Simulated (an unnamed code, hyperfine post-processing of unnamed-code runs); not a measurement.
# VCrO4: isotropic lines and sites in a paramagnetic 17O spectrum

Calculated values: DFT, PBEsol+U, plane-wave PAW, default files (PAW set soft_2), collinear spin, scalar-relativistic (unnamed code), contact and point-dipole shifts scaled to 330 K with Θ = 0 K (a pure Curie law); spin-only moments, above the ordering temperature.

```
Cr V O
1.0
     2.78400   -4.10400    0.00000
     2.78400    4.10400    0.00000
     0.00000    0.00000    5.97700
Cr V O
2 2 8
Direct
  0.00000 0.00000 0.50000
  0.00000 0.00000 0.00000
  0.35793 0.64207 0.75000
  0.64207 0.35793 0.25000
  0.25425 0.21464 0.25000
  0.74575 0.78536 0.75000
  0.21464 0.25425 0.75000
  0.78536 0.74575 0.25000
  0.76227 0.23773 0.47164
  0.23773 0.76227 0.97164
  0.23773 0.76227 0.52836
  0.76227 0.23773 0.02836
```

17O MAS at 4.7 T (27.1 MHz), 20 kHz, 330 K; contact and dipolar shift alone, no orbital or quadrupolar part; lines under 1.5 % of the strongest are left out. NMR lines, with heights relative to the strongest:

| position (ppm) | intensity |
| --- | --- |
| -9510.0 | 2.7 |
| -8773.1 | 10 |
| -8036.1 | 35 |
| -7299.2 | 39 |
| -6562.2 | 71 |
| -6226.7 | 2.9 |
| -5825.3 | 93 |
| -5489.7 | 23 |
| -5088.3 | 22 |
| -4752.8 | 100 |
| -4351.4 | 4.0 |
| -4015.8 | 67 |
| -3278.9 | 30 |
| -2541.9 | 39 |
| -1805.0 | 11 |
| -1068.0 | 3.4 |

**Question.** Which lines are isotropic ones rather than spinning sidebands, and which O atoms give them?

Sidebands are spaced by 737 ppm (the spinning rate over the resonance of 27.1 MHz). An isotropic line need not be the tallest: it is the area-weighted centre of its own family of sidebands, and the one that stays put when the rate is changed. Isotropic shifts: -6562 ppm for atom 5 and the 3 atoms equivalent to it (bonded to 2 Cr at 1.99 Å), reduced anisotropy -2277 ppm; -4016 ppm for atom 9 and the 3 atoms equivalent to it (bonded to 1 Cr at 1.96 Å), reduced anisotropy 2392 ppm. The families' total areas stand as 1:1; where areas are equal the match rests on the calculation.

Run time: 20 s on 4 threads of Arm Neoverse V1, shared host (unnamed code, SCF and fields at the nuclei, PBEsol+U, spin-polarised, VCrO4, 12 atoms, k-mesh 5×5×4, cutoff 420 eV).

[Logs are printed without paths, hosts, clocks, repeated set-up lines and the standing remarks that a program may print on its own settings, such as how far it seeks lower states.]

[Hosts, paths, dates, database ids (printed as entryN), source tags and the programs' standing remarks are cut or masked in the printed files.]
